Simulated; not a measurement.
# V_C-V_C (0) in a 128-atom cell of C (Fd-3m)

Aim: the structure, spin and electronic states of V_C-V_C in C (Fd-3m) with charge 0. The model is a cell of 128 host atoms with 2 C taken out.

Main program and level: unnamed code; plane-wave PAW DFT, PBEsol; relaxation and single points of a defect supercell.

## Step 1: The starting structure

The cell holds 126 atoms: 126 C. Its edges and angles: a = 10.052 Å, b = 10.052 Å, c = 10.052 Å, α = 60.0°, β = 60.0°, γ = 60.0°. It derives from C (space group Fd-3m). Nearest the centre at fractional (0.406, 0.531, 0.531): C54 at 1.94 Å, C53 at 1.94 Å, C84 at 1.94 Å, C83 at 1.94 Å, C77 at 1.94 Å, C60 at 1.94 Å, C76 at 2.63 Å, C55 at 2.63 Å.

The host's dielectric constants go in as inputs: 5.87 for the electrons alone, 5.87 with the ions, from a response run on this crystal (DFPT, PBEsol) at that run's own cell.

The cell's shortest repeat is 10.1 Å.

## Step 2: Geometry, PBEsol

Each atom starts 0.05 Å or so off its site in a random direction: a symmetric start keeps its symmetry, and would miss off-centre moves and Jahn–Teller distortions. Forces are taken at one point at (¼, ¼, ¼).

q0.relax/input.yaml

```yaml
crystal:
  lattice:
    - [0.0, 1.77688093, 1.77688093]
    - [1.77688093, 0.0, 1.77688093]
    - [1.77688093, 1.77688093, 0.0]
  atoms:
    - { symbol: C, position: [0.0, 0.0, 0.0] }
    - { symbol: C, position: [0.25, 0.25, 0.25] }
  supercell: [4, 4, 4]
  defects: [{ vacancy: 84 }, { vacancy: 53 }]
basis:
  ecutwfc: 420
  xc_grid: 2
hamiltonian:
  xc: pbesol
  pseudopotentials: { kind: paw, paw: { folder: soft_1 }, xc_functional: pbe }
kpoints:
  mp_grid: { grid: [1, 1, 1], shift: [0.25, 0.25, 0.25] }
scf:
  occupations: { method: fixed }
  max_iter: 60
output:
  forces: true
  charged_corrections:
    epsilon: 5.87
    static_epsilon: 5.87
    defect_position: [0.40625, 0.53125, 0.53125]
relax:
  f_tol: 0.02
  max_steps: 80
  random_displacement: { amplitude: 0.05, seed: 44 }
checkpoint:
  write: "../q0.relax.run"
  compress: false
  write_wavefunctions: true
  write_every: 100000
```

On the command line:

```bash
> dft run input.yaml --threads 4 --pin off --max-ram 15073MiB --backend cpu --events-out ev --progress --plain --runs-dir out
```

Numbers of over 12 decimals in the logs are rounded to 6 here.

What it wrote:

```text
[... repeated set-up lines and file paths are left out, and long positions are rounded to six places ...]
Engine: dft, aarch64-unknown-linux-gnu
Pseudopotentials: kind: paw
Pseudopotential: C, paw, valence charge 4, recommended cutoff 420 eV (normal), soft_1/C.paw
Functional definition: PBEsol
  exchange = pbesol_x
  correlation = pbesol_c
Crystal: 126 atoms, lattice volume = 718.100 Å³
Basis set: ecut = 420 eV, 14163 PW (Γ), exchange–correlation on 144×144×144 points (8 copies of the dense FFT grid, shifted against one another)
Bands: 378, of which v1, the nominal top of the filled ones, is band 252 counted from 1 (251 counted from 0)
Symmetry: 1 space group operations
k-points: 1
Non-local potential: C, projectors of the file, l = 0: 2, l = 1: 2, l = 2: 1
PAW form: soft (Blöchl's): semilocal exchange-correlation on the pseudo side does not see the compensation charge
PAW frozen core: C, regenerated for the run's functional, and the local potential with it (the file was generated under x = pbe(κ = 0.804, μ = 0.219515), c = pbe(β = 0.066725))
PAW one-centre angular grid: C, 110 points (default); XC on 64 Gauss nodes
Initial density: superposition of atomic densities (chi_scale 0.1, normalization cell)
Initial wavefunctions: pseudopotential atomic-orbital guess
Functional: x = pbesol(κ = 0.804, μ = 0.123457), c = pbesol(β = 0.046)
SCF iter   1: F=—  HF=-31096.605944 eV  |F-HF|=—  |Δ(HF+E_count)|=         —  Δρ=1.38e-1  dr2=9.64e1  ethr=3.10e-3  ⟨swp⟩=5.0  Hψ=1279  notcnv=0  defer=124
preconditioner: auto → Resta (q_TF=auto, 2.572 Å⁻¹)  ε∞=4.3  [insulator: Δε(μ)=0.109 eV  Ē_g=17.052 eV  n_scr=180 (ndim 8)  ℏωp=31.1 eV  f_vac=0.000  ε∞_Penn≈4.3]
SCF iter   2: F=—  HF=-31070.995381 eV  |F-HF|=—  |Δ(HF+E_count)|=    2.56e1  Δρ=7.70e-2  dr2=3.25e1  ethr=3.10e-3  ⟨swp⟩=2.0  Hψ=641  notcnv=0  defer=123
SCF iter   3: F=—  HF=-31065.808980 eV  |F-HF|=—  |Δ(HF+E_count)|=    5.19e0  Δρ=5.00e-2  dr2=2.71e1  ethr=3.10e-3  ⟨swp⟩=3.0  Hψ=647  notcnv=0  defer=124
SCF iter   4: F=—  HF=-31060.543616 eV  |F-HF|=—  |Δ(HF+E_count)|=    5.27e0  Δρ=2.18e-2  dr2=4.86e0  ethr=3.10e-3  ⟨swp⟩=3.0  Hψ=412  notcnv=0  defer=124
SCF iter   5: F=—  HF=-31059.871451 eV  |F-HF|=—  |Δ(HF+E_count)|=   6.72e-1  Δρ=1.39e-2  dr2=2.16e0  ethr=9.64e-4  ⟨swp⟩=3.0  Hψ=273  notcnv=0  defer=124
SCF iter   6: F=—  HF=-31059.997152 eV  |F-HF|=—  |Δ(HF+E_count)|=   1.26e-1  Δρ=1.82e-2  dr2=3.68e0  ethr=4.29e-4  ⟨swp⟩=3.0  Hψ=425  notcnv=0  defer=124
SCF iter   7: F=—  HF=-31059.784351 eV  |F-HF|=—  |Δ(HF+E_count)|=   2.13e-1  Δρ=1.38e-2  dr2=2.08e0  ethr=4.29e-4  ⟨swp⟩=2.0  Hψ=260  notcnv=0  defer=121
SCF iter   8: F=—  HF=-31059.655945 eV  |F-HF|=—  |Δ(HF+E_count)|=   1.28e-1  Δρ=7.33e-3  dr2=5.81e-1  ethr=4.12e-4  ⟨swp⟩=2.0  Hψ=260  notcnv=0  defer=121
SCF iter   9: F=—  HF=-31059.813920 eV  |F-HF|=—  |Δ(HF+E_count)|=   1.58e-1  Δρ=1.62e-2  dr2=2.84e0  ethr=1.15e-4  ⟨swp⟩=3.0  Hψ=269  notcnv=0  defer=124  recentre
SCF iter  10: F=—  HF=-31059.656872 eV  |F-HF|=—  |Δ(HF+E_count)|=   1.57e-1  Δρ=1.26e-2  dr2=1.69e0  ethr=1.15e-4  ⟨swp⟩=2.0  Hψ=260  notcnv=0  defer=121
SCF iter  11: F=—  HF=-31059.653823 eV  |F-HF|=—  |Δ(HF+E_count)|=   3.05e-3  Δρ=7.10e-3  dr2=5.42e-1  ethr=1.15e-4  ⟨swp⟩=2.0  Hψ=387  notcnv=0  defer=120
SCF iter  12: F=—  HF=-31059.644674 eV  |F-HF|=—  |Δ(HF+E_count)|=   9.15e-3  Δρ=6.80e-3  dr2=4.96e-1  ethr=1.07e-4  ⟨swp⟩=1.0  Hψ=258  notcnv=0  defer=120
SCF iter  13: F=—  HF=-31059.633555 eV  |F-HF|=—  |Δ(HF+E_count)|=   1.11e-2  Δρ=6.33e-4  dr2=2.85e-3  ethr=9.85e-5  ⟨swp⟩=1.0  Hψ=258  notcnv=0  defer=120
SCF iter  14: F=—  HF=-31059.638930 eV  |F-HF|=—  |Δ(HF+E_count)|=   5.38e-3  Δρ=1.08e-2  dr2=1.24e0  ethr=5.65e-7  ⟨swp⟩=2.0  Hψ=296  notcnv=0  defer=120
SCF iter  15: F=—  HF=-31059.638930 eV  |F-HF|=—  |Δ(HF+E_count)|=   2.74e-7  Δρ=7.28e-3  dr2=5.59e-1  ethr=5.65e-7  ⟨swp⟩=2.0  Hψ=372  notcnv=0  defer=121
SCF iter  16: F=—  HF=-31059.638897 eV  |F-HF|=—  |Δ(HF+E_count)|=   3.33e-5  Δρ=6.60e-3  dr2=4.65e-1  ethr=5.65e-7  ⟨swp⟩=2.0  Hψ=259  notcnv=0  defer=120
SCF iter  17: F=—  HF=-31059.633155 eV  |F-HF|=—  |Δ(HF+E_count)|=   5.74e-3  Δρ=3.78e-3  dr2=1.53e-1  ethr=5.65e-7  ⟨swp⟩=2.0  Hψ=265  notcnv=0  defer=120
SCF iter  18: F=—  HF=-31059.632535 eV  |F-HF|=—  |Δ(HF+E_count)|=   6.20e-4  Δρ=2.70e-3  dr2=7.81e-2  ethr=5.65e-7  ⟨swp⟩=2.0  Hψ=259  notcnv=0  defer=120
SCF iter  19: F=—  HF=-31059.632399 eV  |F-HF|=—  |Δ(HF+E_count)|=   1.36e-4  Δρ=1.91e-3  dr2=3.88e-2  ethr=5.65e-7  ⟨swp⟩=1.0  Hψ=258  notcnv=0  defer=120
SCF iter  20: F=—  HF=-31059.632245 eV  |F-HF|=—  |Δ(HF+E_count)|=   1.55e-4  Δρ=8.44e-4  dr2=7.64e-3  ethr=5.65e-7  ⟨swp⟩=1.0  Hψ=258  notcnv=0  defer=121
SCF iter  21: F=—  HF=-31059.632229 eV  |F-HF|=—  |Δ(HF+E_count)|=   1.56e-5  Δρ=5.84e-4  dr2=3.66e-3  ethr=5.65e-7  ⟨swp⟩=1.0  Hψ=258  notcnv=0  defer=121
SCF iter  22: F=—  HF=-31059.632308 eV  |F-HF|=—  |Δ(HF+E_count)|=   7.86e-5  Δρ=1.82e-3  dr2=3.54e-2  ethr=5.65e-7  ⟨swp⟩=1.0  Hψ=258  notcnv=0  defer=121  recentre
SCF iter  23: F=—  HF=-31059.632206 eV  |F-HF|=—  |Δ(HF+E_count)|=   1.02e-4  Δρ=6.61e-4  dr2=4.65e-3  ethr=5.65e-7  ⟨swp⟩=1.0  Hψ=258  notcnv=0  defer=121
SCF iter  24: F=—  HF=-31059.632213 eV  |F-HF|=—  |Δ(HF+E_count)|=   7.44e-6  Δρ=8.90e-4  dr2=8.48e-3  ethr=5.65e-7  ⟨swp⟩=1.0  Hψ=258  notcnv=0  defer=121
SCF iter  25: F=—  HF=-31059.632194 eV  |F-HF|=—  |Δ(HF+E_count)|=   1.90e-5  Δρ=2.22e-4  dr2=5.17e-4  ethr=5.65e-7  ⟨swp⟩=1.0  Hψ=258  notcnv=0  defer=121
SCF iter  26: F=—  HF=-31059.632195 eV  |F-HF|=—  |Δ(HF+E_count)|=   1.33e-6  Δρ=3.18e-4  dr2=1.07e-3  ethr=1.03e-7  ⟨swp⟩=1.0  Hψ=258  notcnv=0  defer=121
SCF iter  27: F=—  HF=-31059.632193 eV  |F-HF|=—  |Δ(HF+E_count)|=   2.62e-6  Δρ=7.60e-5  dr2=6.10e-5  ethr=1.03e-7  ⟨swp⟩=1.0  Hψ=258  notcnv=0  defer=121
SCF iter  28: F=-31059.632191 eV  HF=-31059.632193 eV  |F-HF|=2.02e-6  |Δ(HF+E_count)|=   1.62e-7  Δρ=1.50e-5  dr2=2.44e-6  ethr=1.98e-9  ⟨swp⟩=2.0  Hψ=678  notcnv=0
SCF 1 converged in 28 iterations: F = -31059.632191 eV  dr2 = 2.44e-6
  greatest PAW one-centre occupation: 0.653 electrons in one spin orbital (limit 2), on the C atom at site 29 (counted from 0), in its partial waves of l = 0
relax step   1: F+E_penalty+E_count = -31059.63219058 eV  Δ(F+E_penalty+E_count) = +0.000e0 eV  max|allowed force component| = 3.716e0 eV/Å  Δτ_max = 0.0000 Å  (28 SCF iters, dr2 threshold 1.00e-5 eV, accepted)
[... the SCF cycles and remarks between the steps are left out from here to the last step ...]
relax step   2: F+E_penalty+E_count = -31065.69041506 eV  Δ(F+E_penalty+E_count) = -6.058e0 eV  max|allowed force component| = 1.948e0 eV/Å  Δτ_max = 0.0934 Å  (21 SCF iters, dr2 threshold 1.00e-4 eV, accepted)
relax step   3: F+E_penalty+E_count = -31067.18514473 eV  Δ(F+E_penalty+E_count) = -1.495e0 eV  max|allowed force component| = 2.249e-1 eV/Å  Δτ_max = 0.0583 Å  (14 SCF iters, dr2 threshold 1.00e-4 eV, accepted)
relax step   4: F+E_penalty+E_count = -31067.20239422 eV  Δ(F+E_penalty+E_count) = -1.725e-2 eV  max|allowed force component| = 1.512e-1 eV/Å  Δτ_max = 0.0129 Å  (12 SCF iters, dr2 threshold 3.16e-6 eV, accepted)
relax step   5: F+E_penalty+E_count = -31067.20716616 eV  Δ(F+E_penalty+E_count) = -4.772e-3 eV  max|allowed force component| = 1.413e-1 eV/Å  Δτ_max = 0.0100 Å  (9 SCF iters, dr2 threshold 1.43e-6 eV, accepted)
relax step   6: F+E_penalty+E_count = -31067.19899354 eV  Δ(F+E_penalty+E_count) = +8.173e-3 eV  max|allowed force component| = 2.473e-1 eV/Å  Δτ_max = 0.0346 Å  (8 SCF iters, dr2 threshold 9.03e-6 eV, rejected (line search))
relax step   7: F+E_penalty+E_count = -31067.21033872 eV  Δ(F+E_penalty+E_count) = -3.173e-3 eV  max|allowed force component| = 3.524e-2 eV/Å  Δτ_max = 0.0120 Å  (12 SCF iters, accepted)
SCF iter   1: F=—  HF=-31067.211709 eV  |F-HF|=—  |Δ(HF+E_count)|=         —  Δρ=8.94e-4  dr2=9.12e-3  ethr=7.96e-6  ⟨swp⟩=5.0  Hψ=467  notcnv=0  defer=124
SCF iter   2: F=—  HF=-31067.217761 eV  |F-HF|=—  |Δ(HF+E_count)|=   6.05e-3  Δρ=3.69e-3  dr2=1.64e-1  ethr=1.81e-6  ⟨swp⟩=2.0  Hψ=434  notcnv=0  defer=118  recentre
SCF iter   3: F=—  HF=-31067.211325 eV  |F-HF|=—  |Δ(HF+E_count)|=   6.44e-3  Δρ=1.95e-4  dr2=2.01e-4  ethr=1.81e-6  ⟨swp⟩=2.0  Hψ=375  notcnv=0  defer=118
SCF iter   4: F=—  HF=-31067.211289 eV  |F-HF|=—  |Δ(HF+E_count)|=   3.65e-5  Δρ=1.21e-4  dr2=6.39e-5  ethr=3.98e-8  ⟨swp⟩=2.0  Hψ=477  notcnv=0  defer=118
SCF iter   5: F=—  HF=-31067.210581 eV  |F-HF|=—  |Δ(HF+E_count)|=   7.08e-4  Δρ=1.03e-4  dr2=1.36e-4  ethr=1.27e-8  ⟨swp⟩=2.0  Hψ=460  notcnv=0  defer=117
SCF iter   6: F=—  HF=-31067.210573 eV  |F-HF|=—  |Δ(HF+E_count)|=   8.08e-6  Δρ=3.98e-5  dr2=1.97e-5  ethr=1.27e-8  ⟨swp⟩=2.0  Hψ=304  notcnv=0  defer=117
SCF iter   7: F=—  HF=-31067.210572 eV  |F-HF|=—  |Δ(HF+E_count)|=   1.09e-6  Δρ=1.16e-5  dr2=1.54e-6  ethr=3.91e-9  ⟨swp⟩=2.0  Hψ=262  notcnv=0  defer=117
SCF iter   8: F=-31067.210572 eV  HF=-31067.210572 eV  |F-HF|=6.00e-8  |Δ(HF+E_count)|=   1.15e-7  Δρ=3.01e-6  dr2=8.48e-8  ethr=1.98e-11  ⟨swp⟩=3.0  Hψ=1162  notcnv=0
SCF 8 converged in 8 iterations: F = -31067.210572 eV  dr2 = 8.48e-8
relax step   8: F+E_penalty+E_count = -31067.21057199 eV  Δ(F+E_penalty+E_count) = -2.333e-4 eV  max|allowed force component| = 1.653e-2 eV/Å  Δτ_max = 0.0040 Å  (8 SCF iters, accepted)
NSCF: frozen V_eff on 1 k-points
the band table was solved once a step of the walk had ended and its energy, with any forces and stress, was formed, with the checks that follow a solve (1840 applications of the Hamiltonian). They found nothing against the state; [...]
SCF converged after 8 iterations
Free energy (F): -31067.210572 eV
Harris-Foulkes:  -31067.210572 eV  (|F-HF|=6.00e-8)
Internal energy: -31067.210572 eV  (E = F + TS)
E sigma→0 (E₀):  -31067.210572 eV
Fermi energy:    14.412212 eV
--- Per-component energies (eV) ---
  E_band       = 2111.941501
  E_kinetic    = 11325.686491
  E_local      = -7479.211299  (includes V_loc(G=0)·N_el)
  E_nonlocal   = 2896.919023
  E_hartree    = 1874.848442
  E_xc         = -5971.286249
  E_vxc        = -7397.174035  (∫ρ·V_xc dr)
  E_paw        = -12105.792529  (= ΣΔE_a)
  E_vpaw       = -983.978378  (= ΣTr[D̂ρ^β])
  E_aug_tail   = 0.002552  (compensation charges beyond the density's cutoff)
  E_ewald      = -21611.035663
  E_core_change = 2.658661  (= ΣΔE_core)
  E_smearing   = -0.000000  (= −TS)
  E_closure    = -0.000000  (closes the sum)
  Σ components = -31067.210572   (vs F -31067.210572, Δ=0.00e0)
--- Forces (eV/Å), atoms counted from 1 ---
  atom   1  C      0.00082634     0.00017987    -0.00028707
  atom   2  C     -0.00093304    -0.00057183    -0.00034918
  [... 50 atoms left out ...]
  atom  53  C     -0.00054606     0.00555646    -0.00815816
  atom  54  C     -0.00388833    -0.00184365    -0.00950225
  [... 5 atoms left out ...]
  atom  60  C      0.00580705    -0.00251729     0.01379387
  [... 16 atoms left out ...]
  atom  77  C     -0.00135098    -0.00185541    -0.00434394
  atom  78  C     -0.00341888     0.00366997    -0.00442462
  [... 4 atoms left out ...]
  atom  83  C      0.01167930     0.00271741     0.01653310
  atom  84  C     -0.00306544    -0.01182098     0.01257363
  atom  85  C     -0.00494371    -0.00292762    -0.00452312
  [... 3 atoms left out ...]
  atom  89  C     -0.00173304     0.00294571     0.00125512
  [... 1 atom left out ...]
  atom  91  C     -0.00368400    -0.00190664     0.00171373
  [... 35 atoms left out ...]
  max |Σ_I F_I| component: 1.47e-4 eV/Å
--- Band table (eV) ---
  k-point 0: bands = ["-8.3059", "-7.4494", "-6.9126", "-6.8802", [... 370 left out ...] "24.0173", "24.0386", "24.0736", "24.0894"]
--- Relaxed structure (8 steps of the walk, 7 accepted, 0 SCFs on fresh bases) ---
  F+E_penalty+E_count = -31067.21057199 eV   max|allowed force component| = 1.653e-2 eV/Å
  atoms:
    - { symbol: C, position: [0.000989, -0.000247, 0.000148] }
    - { symbol: C, position: [0.063776, 0.062515, 0.062306] }
    [... 50 atoms left out ...]
    - { symbol: C, position: [0.247528, 0.499413, 0.492192] }
    - { symbol: C, position: [0.246740, 0.500751, 0.761832] }
    [... 5 atoms left out ...]
    - { symbol: C, position: [0.245275, 0.755780, 0.500565] }
    [... 16 atoms left out ...]
    - { symbol: C, position: [0.569262, 0.305853, 0.562448] }
    - { symbol: C, position: [0.501326, 0.255427, 0.745911] }
    [... 4 atoms left out ...]
    - { symbol: C, position: [0.567783, 0.560922, 0.301147] }
    - { symbol: C, position: [0.567000, 0.562271, 0.570828] }
    - { symbol: C, position: [0.500685, 0.499453, 0.751299] }
    [... 3 atoms left out ...]
    - { symbol: C, position: [0.500141, 0.743879, 0.255671] }
    [... 1 atom left out ...]
    - { symbol: C, position: [0.500174, 0.744877, 0.501930] }
    [... 35 atoms left out ...]
```

It took 2.4 min on 4 threads of Arm Neoverse V2, shared host; peak memory 1.8 GiB; 8.9 min of CPU time.

The steps of the relaxation:

| step | energy less that of the first step (eV) | largest force component (eV/Å) |
| --- | --- | --- |
| 1 | 0.0000 | 3.7156 |
| 2 | -6.0582 | 1.9478 |
| 3 | -7.5530 | 0.2249 |
| 4 | -7.5702 | 0.1512 |
| 5 | -7.5750 | 0.1413 |
| 6 | -7.5668 | 0.2473 |
| 7 | -7.5781 | 0.0352 |
| 8 | -7.5784 | 0.0165 |

Relaxation step 6 was tried and not accepted.

The atoms that moved most (Å, from the sites as typed, ahead of the random displacement, the mean shift of all atoms taken out):

| atom | dx | dy | dz | length |
| --- | --- | --- | --- | --- |
| C83 | -0.091 | -0.052 | 0.022 | 0.107 |
| C54 | 0.091 | 0.052 | -0.022 | 0.107 |
| C84 | 0.059 | 0.082 | 0.026 | 0.104 |
| C53 | -0.059 | -0.082 | -0.026 | 0.104 |
| C77 | -0.046 | 0.039 | -0.004 | 0.061 |
| C60 | 0.046 | -0.039 | 0.003 | 0.060 |
| C48 | 0.002 | -0.033 | 0.047 | 0.057 |
| C89 | -0.002 | 0.032 | -0.047 | 0.057 |

The largest force component ends at 0.0165 eV/Å, within the tolerance of 0.02 eV/Å. The energy fell by 7.58 eV, counted from the randomly displaced start.

Neighbours of the ideal centre at the end:

| atom | distance (Å) |
| --- | --- |
| C60 | 1.989 |
| C77 | 2.002 |
| C53 | 2.016 |
| C54 | 2.025 |
| C83 | 2.028 |
| C84 | 2.034 |
| C89 | 2.572 |
| C48 | 2.573 |
| C59 | 2.575 |
| C46 | 2.580 |
| C78 | 2.586 |
| C91 | 2.589 |
| C61 | 2.593 |
| C76 | 2.593 |
| C52 | 2.627 |

[end of part 1 of 2]

[Logs are printed without paths, hosts, clocks, repeated set-up lines and the standing remarks that a program may print on its own settings, such as how far it seeks lower states.]

[Hosts, paths, dates, database ids (printed as entryN), source tags and the programs' standing remarks are cut or masked in the printed files.]

[A defect's name tells the site on which it was built; relaxed atoms can leave that site.]

[For some hosts the program warned that the k-mesh of the response run may be too coarse for force constants and the static dielectric constant; such warnings are not shown here.]
